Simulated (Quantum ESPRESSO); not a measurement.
# Wannier-interpolated electron–phonon scattering in Pd (Fm-3m), part 2 of 4

How strongly do phonons scatter the electrons of Pd (Fm-3m), and how dense must the meshes be?

Quantum ESPRESSO 7.5; DFT LDA, scalar-relativistic, plane waves, PseudoDojo 0.4.1 norm-conserving pseudopotentials.

So far. Step 2 (Relaxation): The volume ends at 14.10 Å³ an atom, -4.4 % from the start. Step 3 (Ground state): The Fermi level lies at 20.69 eV and the pressure is -0.025 GPa.

In doubt: a PseudoDojo file used here is known to give poor structures and forces, which bears on pressures, cells, forces and phonons.

**4. Phonons on the coarse mesh**

ph.x gives the dynamical matrices and the changes of the potential on a coarse q mesh, which EPW interpolates.

The input, ph.in:

```
phonons
&inputph
   prefix = 'x'
   outdir = './tmp'
   tr2_ph = 1.0d-14
   fildyn = 'x.dyn'
   fildvscf = 'dvscf'
   ldisp = .true.
   nq1 = 4
   nq2 = 4
   nq3 = 4
   alpha_mix(1) = 0.5
   amass(1) = 106.42
/
```

The run is started by

```
$ OMP_NUM_THREADS=1 mpirun -n 8 ph.x -nk 8 -in ph.in > ph.out
```

The log of the run:

```text
[banner, memory and clock lines left out]
Program PHONON v.7.5

     ./tmp/x.save/

     IMPORTANT: XC functional enforced from input :
     Exchange-correlation= PW
                           (   1   4   0   0   0   0   0)
     Any further DFT definition will be discarded
     Please, verify this is what you really want

     G-vector sticks info

     Reading collected, re-writing distributed wavefunctions in ./tmp/

     Dynamical matrices for ( 4, 4, 4)  uniform grid of q-points
     (   8 q-points):
       N         xq(1)         xq(2)         xq(3)
       1   0.000000000   0.000000000   0.000000000
       2   0.176776695   0.176776695  -0.176776695
       3  -0.353553391  -0.353553391   0.353553391
       4   0.353553391   0.000000000   0.000000000
       5  -0.176776695  -0.530330086   0.530330086
       6   0.000000000  -0.353553391   0.353553391
       7  -0.707106781   0.000000000   0.000000000
       8  -0.707106781   0.353553391   0.000000000

     Number and degeneracy of irreps per q-point
       N         xq(1)         xq(2)         xq(3)   N irreps
       1   0.000000000   0.000000000   0.000000000       1
        3
       2   0.176776695   0.176776695  -0.176776695       2
        1   2
       3  -0.353553391  -0.353553391   0.353553391       2
        1   2
       4   0.353553391   0.000000000   0.000000000       2
        1   2
       5  -0.176776695  -0.530330086   0.530330086       3
     No degeneracy
       6   0.000000000  -0.353553391   0.353553391       3
     No degeneracy
       7  -0.707106781   0.000000000   0.000000000       2
        1   2
       8  -0.707106781   0.353553391   0.000000000       2
        1   2

     Saving dvscf to file. Distribute only q points, not irreducible representations.

     Calculation of q =    0.0000000   0.0000000   0.0000000

     phonons

     bravais-lattice index     =            0
     lattice parameter (alat)  =       5.1240  a.u.
     unit-cell volume          =      95.1288 (a.u.)^3
     number of atoms/cell      =            1
     number of atomic types    =            1
     kinetic-energy cut-off    =      82.0000  Ry
     charge density cut-off    =     328.0000  Ry
     convergence threshold     =      1.0E-14
     beta                      =       0.5000
     number of iterations used =            4
     Exchange-correlation= PW
                           (   1   4   0   0   0   0   0)

     celldm(1)=    5.12400  celldm(2)=    0.00000  celldm(3)=    0.00000
     celldm(4)=    0.00000  celldm(5)=    0.00000  celldm(6)=    0.00000

     crystal axes: (cart. coord. in units of alat)
               a(1) = (  0.0000  0.7071  0.7071 )
               a(2) = (  0.7071  0.0000  0.7071 )
               a(3) = (  0.7071  0.7071  0.0000 )

     reciprocal axes: (cart. coord. in units 2 pi/alat)
               b(1) = ( -0.7071  0.7071  0.7071 )
               b(2) = (  0.7071 -0.7071  0.7071 )
               b(3) = (  0.7071  0.7071 -0.7071 )

     Atoms inside the unit cell:

     Cartesian axes

     site n.  atom      mass           positions (alat units)
        1  Pd    106.4200   tau(    1) = (    0.00000    0.00000    0.00000  )

     Computing dynamical matrix for
                    q = (   0.0000000   0.0000000   0.0000000 )

     49 Sym.Ops. (with q -> -q+G )

     G cutoff =  218.1383  (   9577 G-vectors)     FFT grid: ( 30, 30, 30)

     number of k points=    72  Marzari-Vanderbilt smearing, width (Ry)=  0.0200

     PseudoPot. # 1 for Pd read from file:
     ./pseudo/Pd.upf
     Pseudo is Norm-conserving + core correction, Zval = 18.0
     Using radial grid of 1222 points,  6 beta functions with:
                l(1) =   0
                l(2) =   0
                l(3) =   1
                l(4) =   1
                l(5) =   2
                l(6) =   2

     Mode symmetry, O_h (m-3m)  point group:

     Atomic displacements:
     There are    1 irreducible representations

     Representation     1      3 modes -  To be done

     Alpha used in Ewald sum =   2.8000

     Representation #   1 modes #   1   2   3

     Self-consistent Calculation

     Pert. #  1: Fermi energy shift (Ry) =     1.1309E-26    -3.1347E-38
     Pert. #  2: Fermi energy shift (Ry) =    -7.5394E-27     1.2539E-37
     Pert. #  3: Fermi energy shift (Ry) =     0.0000E+00    -1.4106E-37

      thresh= 1.000E-02 alpha_mix =  0.500 |ddv_scf|^2 =  1.766E-05

     Pert. #  1: Fermi energy shift (Ry) =     8.6165E-27    -6.1224E-40
     Pert. #  2: Fermi energy shift (Ry) =    -4.3082E-27     1.2245E-39
     Pert. #  3: Fermi energy shift (Ry) =     4.3082E-27    -6.8571E-39

      thresh= 4.202E-04 alpha_mix =  0.500 |ddv_scf|^2 =  5.100E-07

     Pert. #  1: Fermi energy shift (Ry) =     6.1931E-27    -4.2857E-40
     Pert. #  2: Fermi energy shift (Ry) =     1.0771E-27     2.6403E-40
     Pert. #  3: Fermi energy shift (Ry) =    -1.0771E-27    -9.1835E-41

      thresh= 7.142E-05 alpha_mix =  0.500 |ddv_scf|^2 =  6.446E-09

     Pert. #  1: Fermi energy shift (Ry) =     2.4234E-27     2.1046E-41
     Pert. #  2: Fermi energy shift (Ry) =     1.0771E-27     9.5662E-41
     Pert. #  3: Fermi energy shift (Ry) =    -8.6165E-27    -4.5918E-41

      thresh= 8.029E-06 alpha_mix =  0.500 |ddv_scf|^2 =  1.314E-10

     Pert. #  1: Fermi energy shift (Ry) =     2.4234E-27    -6.6963E-42
     Pert. #  2: Fermi energy shift (Ry) =     1.0771E-27    -1.9132E-42
     Pert. #  3: Fermi energy shift (Ry) =     2.1541E-27     4.7831E-42

      thresh= 1.146E-06 alpha_mix =  0.500 |ddv_scf|^2 =  9.335E-13

     Pert. #  1: Fermi energy shift (Ry) =     8.6165E-27    -7.9967E-43
     Pert. #  2: Fermi energy shift (Ry) =     3.2312E-27     1.1958E-43
     Pert. #  3: Fermi energy shift (Ry) =     3.2312E-27    -5.3810E-43

      thresh= 9.662E-08 alpha_mix =  0.500 |ddv_scf|^2 =  7.519E-14

     Pert. #  1: Fermi energy shift (Ry) =    -2.6926E-27    -2.3915E-43
     Pert. #  2: Fermi energy shift (Ry) =    -5.3853E-27     5.9789E-44
     Pert. #  3: Fermi energy shift (Ry) =    -3.2312E-27     8.9683E-44

      thresh= 2.742E-08 alpha_mix =  0.500 |ddv_scf|^2 =  5.994E-17

     End of self-consistent calculation

     Convergence has been achieved

     Number of q in the star =    1
     List of q in the star:
          1   0.000000000   0.000000000   0.000000000

     Diagonalizing the dynamical matrix

     q = (    0.000000000   0.000000000   0.000000000 )

 **************************************************************************
     freq (    1) =      -0.028929 [THz] =      -0.964982 [cm-1]
     freq (    2) =      -0.028929 [THz] =      -0.964982 [cm-1]
     freq (    3) =      -0.028929 [THz] =      -0.964982 [cm-1]
[...]
thresh= 8.017E-06 alpha_mix =  0.500 |ddv_scf|^2 =  2.464E-10

      thresh= 1.570E-06 alpha_mix =  0.500 |ddv_scf|^2 =  4.407E-12

      thresh= 2.099E-07 alpha_mix =  0.500 |ddv_scf|^2 =  1.007E-14

      thresh= 1.003E-08 alpha_mix =  0.500 |ddv_scf|^2 =  1.290E-15

     End of self-consistent calculation

     Convergence has been achieved

     Representation #   2 modes #   2   3

     Self-consistent Calculation

      thresh= 1.000E-02 alpha_mix =  0.500 |ddv_scf|^2 =  8.535E-05

[...]
End of self-consistent calculation

     Convergence has been achieved

     Number of q in the star =    3
     List of q in the star:
          1  -0.707106781   0.000000000   0.000000000
          2   0.000000000   0.000000000  -0.707106781
          3   0.000000000  -0.707106781   0.000000000

     Diagonalizing the dynamical matrix

     q = (   -0.707106781   0.000000000   0.000000000 )

 **************************************************************************
     freq (    1) =       5.127068 [THz] =     171.020565 [cm-1]
     freq (    2) =       5.127068 [THz] =     171.020565 [cm-1]
     freq (    3) =       7.249715 [THz] =     241.824469 [cm-1]
 **************************************************************************

     Mode symmetry, D_4h(4/mmm) point group:

     freq (   1-   2) =        171.0  [cm-1]   --> E_u  X_5' M_5'
     freq (   3-   3) =        241.8  [cm-1]   --> A_2u X_4' M_4'

     Calculation of q =   -0.7071068   0.3535534   0.0000000

     G-vector sticks info

     Title:
     phonons

     bravais-lattice index     =            0
     lattice parameter (alat)  =       5.1240  a.u.
     unit-cell volume          =      95.1288 (a.u.)^3
     number of atoms/cell      =            1
     number of atomic types    =            1
     number of electrons       =        18.00
     number of Kohn-Sham states=           13
     kinetic-energy cutoff     =      82.0000  Ry
     charge density cutoff     =     328.0000  Ry
     Exchange-correlation= PW
                           (   1   4   0   0   0   0   0)

     celldm(1)=   5.123998  celldm(2)=   0.000000  celldm(3)=   0.000000
     celldm(4)=   0.000000  celldm(5)=   0.000000  celldm(6)=   0.000000

     crystal axes: (cart. coord. in units of alat)
               a(1) = (   0.000000   0.707107   0.707107 )
               a(2) = (   0.707107   0.000000   0.707107 )
               a(3) = (   0.707107   0.707107   0.000000 )

     reciprocal axes: (cart. coord. in units 2 pi/alat)
               b(1) = ( -0.707107  0.707107  0.707107 )
               b(2) = (  0.707107 -0.707107  0.707107 )
               b(3) = (  0.707107  0.707107 -0.707107 )

     PseudoPot. # 1 for Pd read from file:
     ./pseudo/Pd.upf
     Pseudo is Norm-conserving + core correction, Zval = 18.0
     Using radial grid of 1222 points,  6 beta functions with:
[...]
l(5) =   2
                l(6) =   2

     atomic species   valence    mass     pseudopotential
     Pd               18.00   106.42000     Pd( 1.00)

     48 Sym. Ops., with inversion, found

   Cartesian axes

     site n.     atom                  positions (alat units)
         1        Pd     tau(   1) = (   0.0000000   0.0000000   0.0000000  )

     number of k points=   524  Marzari-Vanderbilt smearing, width (Ry)=  0.0200

     Number of k-points >= 100: set verbosity='high' to print them.

     Dense  grid:     9577 G-vectors     FFT dimensions: (  30,  30,  30)

     The potential is recalculated from file :
     ./tmp/_ph0/x.q_8/x.save/charge-density

     Starting wfcs are    9 atomic +    4 random wfcs

     Band Structure Calculation
     Davidson diagonalization with overlap

     ethr =  5.56E-11,  avg # of iterations = 14.2

     End of band structure calculation

     Number of k-points >= 100: set verbosity='high' to print the bands.

     the Fermi energy is    20.6925 ev

     Writing config to output data dir ./tmp/_ph0/x.q_8/x.save/ :
     XML data file

     phonons

     bravais-lattice index     =            0
     lattice parameter (alat)  =       5.1240  a.u.
     unit-cell volume          =      95.1288 (a.u.)^3
     number of atoms/cell      =            1
     number of atomic types    =            1
     kinetic-energy cut-off    =      82.0000  Ry
     charge density cut-off    =     328.0000  Ry
     convergence threshold     =      1.0E-14
     beta                      =       0.5000
     number of iterations used =            4
     Exchange-correlation= PW
                           (   1   4   0   0   0   0   0)

     celldm(1)=    5.12400  celldm(2)=    0.00000  celldm(3)=    0.00000
     celldm(4)=    0.00000  celldm(5)=    0.00000  celldm(6)=    0.00000

     crystal axes: (cart. coord. in units of alat)
               a(1) = (  0.0000  0.7071  0.7071 )
               a(2) = (  0.7071  0.0000  0.7071 )
               a(3) = (  0.7071  0.7071  0.0000 )

     reciprocal axes: (cart. coord. in units 2 pi/alat)
               b(1) = ( -0.7071  0.7071  0.7071 )
               b(2) = (  0.7071 -0.7071  0.7071 )
               b(3) = (  0.7071  0.7071 -0.7071 )

     Atoms inside the unit cell:

     Cartesian axes

     site n.  atom      mass           positions (alat units)
        1  Pd    106.4200   tau(    1) = (    0.00000    0.00000    0.00000  )

     Computing dynamical matrix for
                    q = (  -0.7071068   0.3535534   0.0000000 )

      8 Sym.Ops. (no q -> -q+G )

     G cutoff =  218.1383  (   9577 G-vectors)     FFT grid: ( 30, 30, 30)

     number of k points=   524  Marzari-Vanderbilt smearing, width (Ry)=  0.0200

     PseudoPot. # 1 for Pd read from file:
     ./pseudo/Pd.upf
     Pseudo is Norm-conserving + core correction, Zval = 18.0
     Using radial grid of 1222 points,  6 beta functions with:
                l(1) =   0
                l(2) =   0
                l(3) =   1
                l(4) =   1
                l(5) =   2
                l(6) =   2

     Mode symmetry, D_2d (-42m) point group:

     Atomic displacements:
     There are    2 irreducible representations

     Representation     1      1 modes -  To be done

     Representation     2      2 modes -  To be done

     Alpha used in Ewald sum =   2.8000

     Representation #   1 mode #   1

     Self-consistent Calculation

[...]
End of self-consistent calculation

     Convergence has been achieved

     Representation #   2 modes #   2   3

     Self-consistent Calculation

      thresh= 1.000E-02 alpha_mix =  0.500 |ddv_scf|^2 =  2.579E-04

      thresh= 1.606E-03 alpha_mix =  0.500 |ddv_scf|^2 =  1.231E-05

      thresh= 3.509E-04 alpha_mix =  0.500 |ddv_scf|^2 =  9.958E-08

      thresh= 3.156E-05 alpha_mix =  0.500 |ddv_scf|^2 =  3.080E-09

      thresh= 5.549E-06 alpha_mix =  0.500 |ddv_scf|^2 =  2.705E-11

      thresh= 5.201E-07 alpha_mix =  0.500 |ddv_scf|^2 =  1.052E-12

      thresh= 1.026E-07 alpha_mix =  0.500 |ddv_scf|^2 =  4.751E-14

      thresh= 2.180E-08 alpha_mix =  0.500 |ddv_scf|^2 =  1.096E-15

     End of self-consistent calculation

     Convergence has been achieved

     Number of q in the star =    6
     List of q in the star:
          1  -0.707106781   0.353553391  -0.000000000
          2   0.707106781   0.000000000   0.353553391
          3   0.707106781   0.000000000  -0.353553391
          4   0.707106781  -0.353553391   0.000000000
          5   0.353553391   0.000000000  -0.707106781
          6  -0.353553391  -0.000000000   0.707106781

     Diagonalizing the dynamical matrix

     q = (   -0.707106781   0.353553391   0.000000000 )

 **************************************************************************
     freq (    1) =       4.556032 [THz] =     151.972855 [cm-1]
     freq (    2) =       6.103965 [THz] =     203.606351 [cm-1]
     freq (    3) =       6.103965 [THz] =     203.606351 [cm-1]
 **************************************************************************

     Mode symmetry, D_2d (-42m) point group:

     freq (   1-   1) =        152.0  [cm-1]   --> B_2  X_3  W_2
     freq (   2-   3) =        203.6  [cm-1]   --> E    X_5  W_3
```

The job ended after 29 min (8 MPI ranks of Arm Neoverse N1, shared host).

Numbers from this step:

```
lowest frequency off the zone centre                                            : 74.96 cm⁻¹
largest magnitude of the acoustic modes at the zone centre, before the sum rule : 0.9650 cm⁻¹
```

Frequencies at the irreducible wavevectors:

| q1 | q2 | q3 | star | mode 1 (cm⁻¹) | mode 2 (cm⁻¹) | mode 3 (cm⁻¹) |
| --- | --- | --- | --- | --- | --- | --- |
| 0 | 0 | 0 | 1 | -1 | -1 | -1 |
| 0 | 0 | 0.25 | 8 | 75 | 75 | 174.3 |
| 0 | 0 | -0.5 | 4 | 121.4 | 121.4 | 248.8 |
| 0 | 0.25 | 0.25 | 6 | 111.9 | 111.9 | 171.8 |
| 0 | 0.25 | -0.5 | 24 | 142.6 | 156.5 | 227.7 |
| 0 | 0.25 | -0.25 | 12 | 104.6 | 157.3 | 213.9 |
| 0 | -0.5 | -0.5 | 3 | 171 | 171 | 241.8 |
| 0.25 | -0.5 | -0.25 | 6 | 152 | 203.6 | 203.6 |

The lowest mode off the zone centre lies at 75.0 cm⁻¹ and the highest of all solved modes at 249 cm⁻¹, so the solved wavevectors are stable. The acoustic modes at the centre lie within 0.96 cm⁻¹ of zero before the sum rule is imposed.

**5. Bands for the check**

Bands on a path serve later as the test of the Wannier interpolation; inside the frozen window, points that lie on the coarse mesh match by construction, and those between them test it.

The input, bands.in:

```
&control
   calculation = 'bands'
   prefix = 'x'
   outdir = './tmp'
   pseudo_dir = './pseudo'
   verbosity = 'high'
/
&system
   ibrav = 0
   nat = 1
   ntyp = 1
   ecutwfc = 82.0
   occupations = 'smearing'
   smearing = 'mv'
   degauss = 0.02
   nbnd = 32
/
&electrons
   conv_thr = 1.0d-10
/
ATOMIC_SPECIES
 Pd    106.4200  Pd.upf
CELL_PARAMETERS angstrom
     0.000000000    1.917322100    1.917322100
     1.917322100    0.000000000    1.917322100
     1.917322100    1.917322100    0.000000000
ATOMIC_POSITIONS crystal
 Pd     0.000000000   0.000000000   0.000000000
K_POINTS crystal
45
 0.37500000 0.37500000 0.75000000 0.02222222
 0.35000000 0.35000000 0.70000000 0.02222222
 0.32500000 0.32500000 0.65000000 0.02222222
 0.30000000 0.30000000 0.60000000 0.02222222
[the list of k-points goes on]
```

The run is started by

```
$ OMP_NUM_THREADS=1 mpirun -n 8 pw.x -nk 8 -in bands.in > bands.out
```

The log of the run:

```text
[banner, memory and clock lines left out]
[...]
number of Kohn-Sham states=           32
```

Wall time 10 s (8 MPI ranks).

**6. States on the coarse mesh**

Wannier functions need the states on a full uniform k mesh, and the couplings need it to be a multiple of the q mesh.

The input, nscf.in:

```
&control
   calculation = 'nscf'
   prefix = 'x'
   outdir = './tmp'
   pseudo_dir = './pseudo'
   verbosity = 'high'
/
&system
   ibrav = 0
   nat = 1
   ntyp = 1
   ecutwfc = 82.0
   occupations = 'smearing'
   smearing = 'mv'
   degauss = 0.02
   nbnd = 32
/
&electrons
   conv_thr = 1.0d-11
/
ATOMIC_SPECIES
 Pd    106.4200  Pd.upf
CELL_PARAMETERS angstrom
     0.000000000    1.917322100    1.917322100
     1.917322100    0.000000000    1.917322100
     1.917322100    1.917322100    0.000000000
ATOMIC_POSITIONS crystal
 Pd     0.000000000   0.000000000   0.000000000
K_POINTS crystal
512
 0.00000000 0.00000000 0.00000000 0.00195312
 0.00000000 0.00000000 0.12500000 0.00195312
 0.00000000 0.00000000 0.25000000 0.00195312
 0.00000000 0.00000000 0.37500000 0.00195312
[the list of k-points goes on]
```

The run is started by

```
$ OMP_NUM_THREADS=1 mpirun -n 8 pw.x -nk 8 -in nscf.in > nscf.out
```

The log of the run:

```text
[banner, memory and clock lines left out]
[...]
number of Kohn-Sham states=           32
     the Fermi energy is    20.7618 ev
```

Wall time 78 s (8 MPI ranks); 8.8 min of CPU time.

Numbers from this step:

| Property | Result |
| --- | --- |
| Fermi energy | 20.76 eV |

(Part 2 of 4 ends here.)

[The logs of pw.x and epw.x are selected lines.]

[Logs are printed without paths, hosts, clocks, repeated set-up lines and the standing remarks that a program may print on its own settings, such as how far it seeks lower states.]

[Hosts, paths, dates, database ids (printed as entryN), source tags and the programs' standing remarks are cut or masked in the printed files.]
